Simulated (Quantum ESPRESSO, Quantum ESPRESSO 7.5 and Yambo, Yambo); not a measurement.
# Quasiparticle gap of Mg2Si (Fm-3m) in Yambo

How does a plane-wave GW calculation on Mg2Si (Fm-3m) run from the first input to the gap?

Calculated with Quantum ESPRESSO 7.5 and Yambo 5.3.0; PBE and many-body steps on it, plane waves.

Most raw output is cut from this account.

## 1. The structure

The structure is cubic, space group Fm-3m (No. 225). The conventional cell has a = 6.350 Å, b = 6.350 Å, c = 6.350 Å, α = 90.00°, β = 90.00°, γ = 90.00°. Mg has 4 Si at 2.75 Å nearest. Nearest to Si lie 8 Mg at 2.75 Å. Farther neighbours are not listed.

As a file:

```cif
data_structure
_symmetry_space_group_name_H-M 'P 1'
_symmetry_Int_Tables_number 1
_cell_length_a 4.4901
_cell_length_b 4.4901
_cell_length_c 4.4901
_cell_angle_alpha 60.000
_cell_angle_beta 60.000
_cell_angle_gamma 60.000
_cell_volume 64.01
loop_
_atom_site_label
_atom_site_type_symbol
_atom_site_fract_x
_atom_site_fract_y
_atom_site_fract_z
_atom_site_occupancy
Mg1 Mg 0.25000 0.25000 0.25000 1
Mg2 Mg 0.75000 0.75000 0.75000 1
Si3 Si 0.00000 0.00000 0.00000 1
```

The cell and positions come from the Crystallography Open Database and are kept as given unless a step says otherwise.

## 2. Ground state

This step: Quantum ESPRESSO 7.5; DFT, PBE, plane waves, norm-conserving pseudopotentials.

The ground-state density comes first.

The input, pw.in:

```
&control
  calculation = 'scf'
  prefix = 'x'
  outdir = 'o'
  pseudo_dir = 'pseudo'
/
&system
  ibrav = 0
  nat = 3
  ntyp = 2
  ecutwfc = 76.0
  nbnd = 17
  force_symmorphic = .true.
/
&electrons
  conv_thr = 1e-10
  electron_maxstep = 80
  mixing_beta = 0.5
/
ATOMIC_SPECIES
  Mg 24.305 Mg.upf
  Si 28.085 Si.upf
CELL_PARAMETERS angstrom
  -0.0000000000 3.1750000000 3.1750000000
  3.1750000000 -0.0000000000 3.1750000000
  3.1750000000 3.1750000000 -0.0000000000
ATOMIC_POSITIONS crystal
  Mg 0.2500000000 0.2500000000 0.2500000000
  Mg 0.7500000000 0.7500000000 0.7500000000
  Si 0.0000000000 0.0000000000 0.0000000000
K_POINTS automatic
  6 6 6 0 0 0
```

Started as:

```
$ OMP_NUM_THREADS=1 mpirun -n 8 pw.x -nk 8 -in pw.in > pw.out
```

Wall time 3.4 s (8 MPI ranks of Arm Neoverse V2, shared host); peak memory 0.53 GiB; 26 s of CPU time.

This step gave:

* total energy: -3348.0865 eV
* gap: 0.2028 eV
* k of the valence top: 0, 0, 0
* k of the conduction bottom: 0, -0.5, -0.5
* least direct gap: 1.861 eV

The gap is indirect, with the least direct gap 1.66 eV higher.

## 3. Bands along the symmetry lines

Levels along a band path, at the cheap level, show where the edges lie and whether the meshes to come will hold them.

The input, pw.in:

```
&control
  calculation = 'bands'
  prefix = 'x'
  outdir = 'o'
  pseudo_dir = 'pseudo'
/
&system
  ibrav = 0
  nat = 3
  ntyp = 2
  ecutwfc = 76.0
  nbnd = 18
  force_symmorphic = .true.
/
&electrons
  conv_thr = 1e-9
  electron_maxstep = 80
  diago_full_acc = .true.
  diago_thr_init = 5e-6
/
ATOMIC_SPECIES
  Mg 24.305 Mg.upf
  Si 28.085 Si.upf
CELL_PARAMETERS angstrom
  -0.0000000000 3.1750000000 3.1750000000
  3.1750000000 -0.0000000000 3.1750000000
  3.1750000000 3.1750000000 -0.0000000000
ATOMIC_POSITIONS crystal
  Mg 0.2500000000 0.2500000000 0.2500000000
  Mg 0.7500000000 0.7500000000 0.7500000000
  Si 0.0000000000 0.0000000000 0.0000000000
K_POINTS crystal
  50
  0.00000000 0.00000000 0.00000000 1
  0.06250000 0.00000000 0.06250000 1
  0.12500000 0.00000000 0.12500000 1
  0.18750000 0.00000000 0.18750000 1
  0.25000000 0.00000000 0.25000000 1
  0.31250000 0.00000000 0.31250000 1
  0.37500000 0.00000000 0.37500000 1
  0.43750000 0.00000000 0.43750000 1
  0.50000000 0.00000000 0.50000000 1
  0.51562500 0.03125000 0.51562500 1
  0.53125000 0.06250000 0.53125000 1
  0.54687500 0.09375000 0.54687500 1
  0.56250000 0.12500000 0.56250000 1
  0.57812500 0.15625000 0.57812500 1
  0.59375000 0.18750000 0.59375000 1
  0.60937500 0.21875000 0.60937500 1
  0.62500000 0.25000000 0.62500000 1
  0.37500000 0.37500000 0.75000000 1
  0.32812500 0.32812500 0.65625000 1
  0.28125000 0.28125000 0.56250000 1
  0.23437500 0.23437500 0.46875000 1
  0.18750000 0.18750000 0.37500000 1
  0.14062500 0.14062500 0.28125000 1
  0.09375000 0.09375000 0.18750000 1
  0.04687500 0.04687500 0.09375000 1
  0.00000000 0.00000000 0.00000000 1
  0.06250000 0.06250000 0.06250000 1
  0.12500000 0.12500000 0.12500000 1
  0.18750000 0.18750000 0.18750000 1
  0.25000000 0.25000000 0.25000000 1
  0.31250000 0.31250000 0.31250000 1
  0.37500000 0.37500000 0.37500000 1
  0.43750000 0.43750000 0.43750000 1
  0.50000000 0.50000000 0.50000000 1
  0.50000000 0.46875000 0.53125000 1
  0.50000000 0.43750000 0.56250000 1
  0.50000000 0.40625000 0.59375000 1
  0.50000000 0.37500000 0.62500000 1
  0.50000000 0.34375000 0.65625000 1
  0.50000000 0.31250000 0.68750000 1
  0.50000000 0.28125000 0.71875000 1
  0.50000000 0.25000000 0.75000000 1
  0.50000000 0.21875000 0.71875000 1
  0.50000000 0.18750000 0.68750000 1
  0.50000000 0.15625000 0.65625000 1
  0.50000000 0.12500000 0.62500000 1
  0.50000000 0.09375000 0.59375000 1
  0.50000000 0.06250000 0.56250000 1
  0.50000000 0.03125000 0.53125000 1
  0.50000000 0.00000000 0.50000000 1
```

Elapsed: 3 s, on 8 MPI ranks; peak memory 0.47 GiB; 24 s of CPU time.

This step gave:

```yaml
gap: 0.2027 eV
k_of_the_valence_top: 0, 0, 0
k_of_the_conduction_bottom: 0.5, 0, 0.5
least_direct_gap: 1.861 eV
```

The gap is 0.203 eV, as in the run before at this level.

The electronic bands at the labelled points (eV, zero at the top of the highest filled band):

| point | band 9 | band 10 | band 11 | band 12 | band 13 | band 14 | band 15 | band 16 |
| --- | --- | --- | --- | --- | --- | --- | --- | --- |
| Γ | -9.12 | 0.00 | 0.00 | 0.00 | 1.86 | 2.56 | 2.56 | 2.56 |
| halfway | -8.39 | -2.42 | -1.26 | -1.26 | 1.22 | 1.79 | 4.80 | 4.80 |
| X | -7.13 | -4.44 | -1.95 | -1.95 | 0.20 | 0.41 | 7.94 | 7.94 |
| halfway | -7.12 | -4.33 | -2.60 | -1.87 | 0.39 | 1.26 | 7.04 | 7.29 |
| U | -7.15 | -4.01 | -3.44 | -1.63 | 0.70 | 2.98 | 5.86 | 6.08 |
| jump to K | -7.15 | -4.01 | -3.44 | -1.63 | 0.70 | 2.98 | 5.86 | 6.08 |
| halfway | -8.32 | -2.90 | -1.97 | -0.39 | 2.37 | 3.38 | 3.46 | 3.79 |
| Γ | -9.12 | 0.00 | 0.00 | 0.00 | 1.86 | 2.56 | 2.56 | 2.56 |
| halfway | -8.58 | -2.79 | -0.43 | -0.43 | 1.65 | 3.02 | 3.02 | 4.82 |
| L | -7.69 | -4.76 | -0.70 | -0.70 | 1.25 | 2.55 | 2.55 | 5.01 |
| halfway | -7.43 | -4.38 | -2.49 | -1.47 | 2.16 | 2.40 | 4.51 | 5.07 |
| W | -7.08 | -3.60 | -3.60 | -2.66 | 2.67 | 3.57 | 3.57 | 3.90 |
| halfway | -7.11 | -4.23 | -2.66 | -2.37 | 1.17 | 1.50 | 5.87 | 6.01 |
| X | -7.13 | -4.44 | -1.95 | -1.95 | 0.20 | 0.41 | 7.94 | 7.94 |

## 4. Empty states on the mesh, 4×4×4 mesh, 106 bands

The sums over transitions need many empty states on a uniform mesh; this step solves for them.

The input, pw.in:

```
&control
  calculation = 'nscf'
  prefix = 'x'
  outdir = 'o'
  pseudo_dir = 'pseudo'
/
&system
  ibrav = 0
  nat = 3
  ntyp = 2
  ecutwfc = 76.0
  nbnd = 106
  force_symmorphic = .true.
/
&electrons
  conv_thr = 1e-9
  electron_maxstep = 80
  diago_full_acc = .true.
  diago_thr_init = 5e-6
/
ATOMIC_SPECIES
  Mg 24.305 Mg.upf
  Si 28.085 Si.upf
CELL_PARAMETERS angstrom
  -0.0000000000 3.1750000000 3.1750000000
  3.1750000000 -0.0000000000 3.1750000000
  3.1750000000 3.1750000000 -0.0000000000
ATOMIC_POSITIONS crystal
  Mg 0.2500000000 0.2500000000 0.2500000000
  Mg 0.7500000000 0.7500000000 0.7500000000
  Si 0.0000000000 0.0000000000 0.0000000000
K_POINTS automatic
  4 4 4 0 0 0
```

Started as:

```
$ OMP_NUM_THREADS=1 mpirun -n 8 pw.x -nk 4 -in pw.in > pw.out
```

It took 4 s on 8 MPI ranks; peak memory 0.54 GiB.

Numbers from this step:

```yaml
gap: 0.2027 eV
k_of_the_valence_top: 0, 0, 0
k_of_the_conduction_bottom: 0, -0.5, -0.5
least_direct_gap: 1.861 eV
k_points_computed: 8
lowest_point_of_the_top_converged_band_above_the_valence_top: 63.9215 eV
```

On this mesh the gap is 0.203 eV.

## 5. Conversion and set-up

This step: Yambo 5.3.0; conversion and set-up on PBE, plane waves, norm-conserving pseudopotentials.

The states are converted to the many-body program's format and the q mesh is built.

Started as:

```
$ (cd o/x.save; p2y > p2y.log; mv SAVE ../..); yambo > setup.log
```

## 6. Screening and self-energy, 4×4×4 mesh, 106 bands, screening to 122.5 eV

Now the one-shot GW correction: screening in the RPA, then the self-energy of the levels asked for.

This step: G0W0 on PBE, plane waves, norm-conserving pseudopotentials.

The input, gw1.in:

```
HF_and_locXC
gw0
dyson
ppa
em1d
rim_cut
RandQpts= 1000000
RandGvec= 1 RL
EXXRLvcs= 76 Ry
VXCRLvcs= 304 Ry
Chimod= "HARTREE"
% BndsRnXp
 1 | 106 |
%
NGsBlkXp= 9 Ry
% LongDrXp
 1 | 1 | 1 |
%
% GbndRnge
 1 | 106 |
%
DysSolver= "n"
ExtendOut
PPAPntXp= 27.21138 eV
% QPkrange
 1 | 1 | 11 | 14 |
 7 | 7 | 11 | 14 |
%
```

Started as:

```
$ OMP_NUM_THREADS=1 mpirun -n 8 yambo -F gw1.in -J gw1 -C gw1 > gw1.log
```

Numbers from this step:

| Item | Value |
| --- | --- |
| G0W0 gap on the points computed | 0.6076 eV |
| starting gap on the mesh | 0.2027 eV |
| k of the valence top | 0, 0, 0 |
| k of the conduction bottom | 0, -0.5, -0.5 |
| least direct G0W0 gap on the computed points | 2.354 eV |
| Z at the valence top | 0.7594 |
| Z at the conduction bottom | 0.7813 |

The gap on the mesh goes from 0.20 eV to 0.61 eV, a correction of +0.40 eV.

Limits: finite bands, cutoff and mesh; coarse k mesh. v1 is the top filled band, c1 the lowest empty one. The levels before and after the correction (eV, zero at the valence-band top of each column):

|  | conduction bottom | valence top |
| --- | --- | --- |
| Kohn-Sham | 0.20 | 0.00 |
| G0W0 | 0.61 | 0.00 |

|  | level | energy (eV) |
| --- | --- | --- |
| Kohn-Sham | Γ v2-v1 | 0.000 |
| Kohn-Sham | Γ c1 | 1.861 |
| Kohn-Sham | Γ c2 | 2.564 |
| Kohn-Sham | (0 -0.5 -0.5) v2-v1 | -1.947 |
| Kohn-Sham | (0 -0.5 -0.5) c1 | 0.203 |
| Kohn-Sham | (0 -0.5 -0.5) c2 | 0.407 |
| G0W0 | Γ v2-v1 | 0.000 |
| G0W0 | Γ c1 | 2.354 |
| G0W0 | Γ c2 | 3.247 |
| G0W0 | (0 -0.5 -0.5) v2-v1 | -1.969 |
| G0W0 | (0 -0.5 -0.5) c1 | 0.608 |
| G0W0 | (0 -0.5 -0.5) c2 | 0.993 |

## 7. Where the time went

Times are wall times on the hardware named with each run, good to a factor of about two.

| step | time | memory (GiB) |
| --- | --- | --- |
| ground state | 3.4 s | 0.53 |
| bands along the symmetry lines | 3 s | 0.47 |
| empty states on the mesh | 4 s | 0.54 |

## 8. Results

- PBE gap: 0.20 eV, indirect
- G0W0 gap on the mesh: 0.61 eV
- GW settings: 4×4×4 mesh, 106 bands, screening to 122.5 eV, Godby-Needs plasmon pole
- known limits: not at the basis limit; coarse k mesh

G0W0 moves the gap on the mesh from 0.20 eV to 0.61 eV (+0.40 eV), with Z of 0.76 and 0.78 at the edges. Only 2 of the mesh's irreducible points were corrected, so a valley elsewhere could overtake. The dearest step here is «screening and self-energy». Bands and cutoff are finite, so the gap is not at the basis limit. The miss can reach some tenths of an eV and take either sign; the mesh is an error of its own. In the G0W0 run levels were corrected at 2 k points alone, so a gap called «on the mesh» is the least over those, and an edge elsewhere would be missed. The 4×4×4 mesh is coarse for this cell, which bears on the long-range parts of exchange and screening.

[Paths, hosts, dates, memory and timing lines, banners, echoed tables and standing remarks are left out of the program output.]

[Logs are printed without paths, hosts, clocks, repeated set-up lines and the standing remarks that a program may print on its own settings, such as how far it seeks lower states.]

[Runs of the session that timed out or met a known fault of the program may be left out.]

[Hosts, paths, dates, database ids (printed as entryN), source tags and the programs' standing remarks are cut or masked in the printed files.]
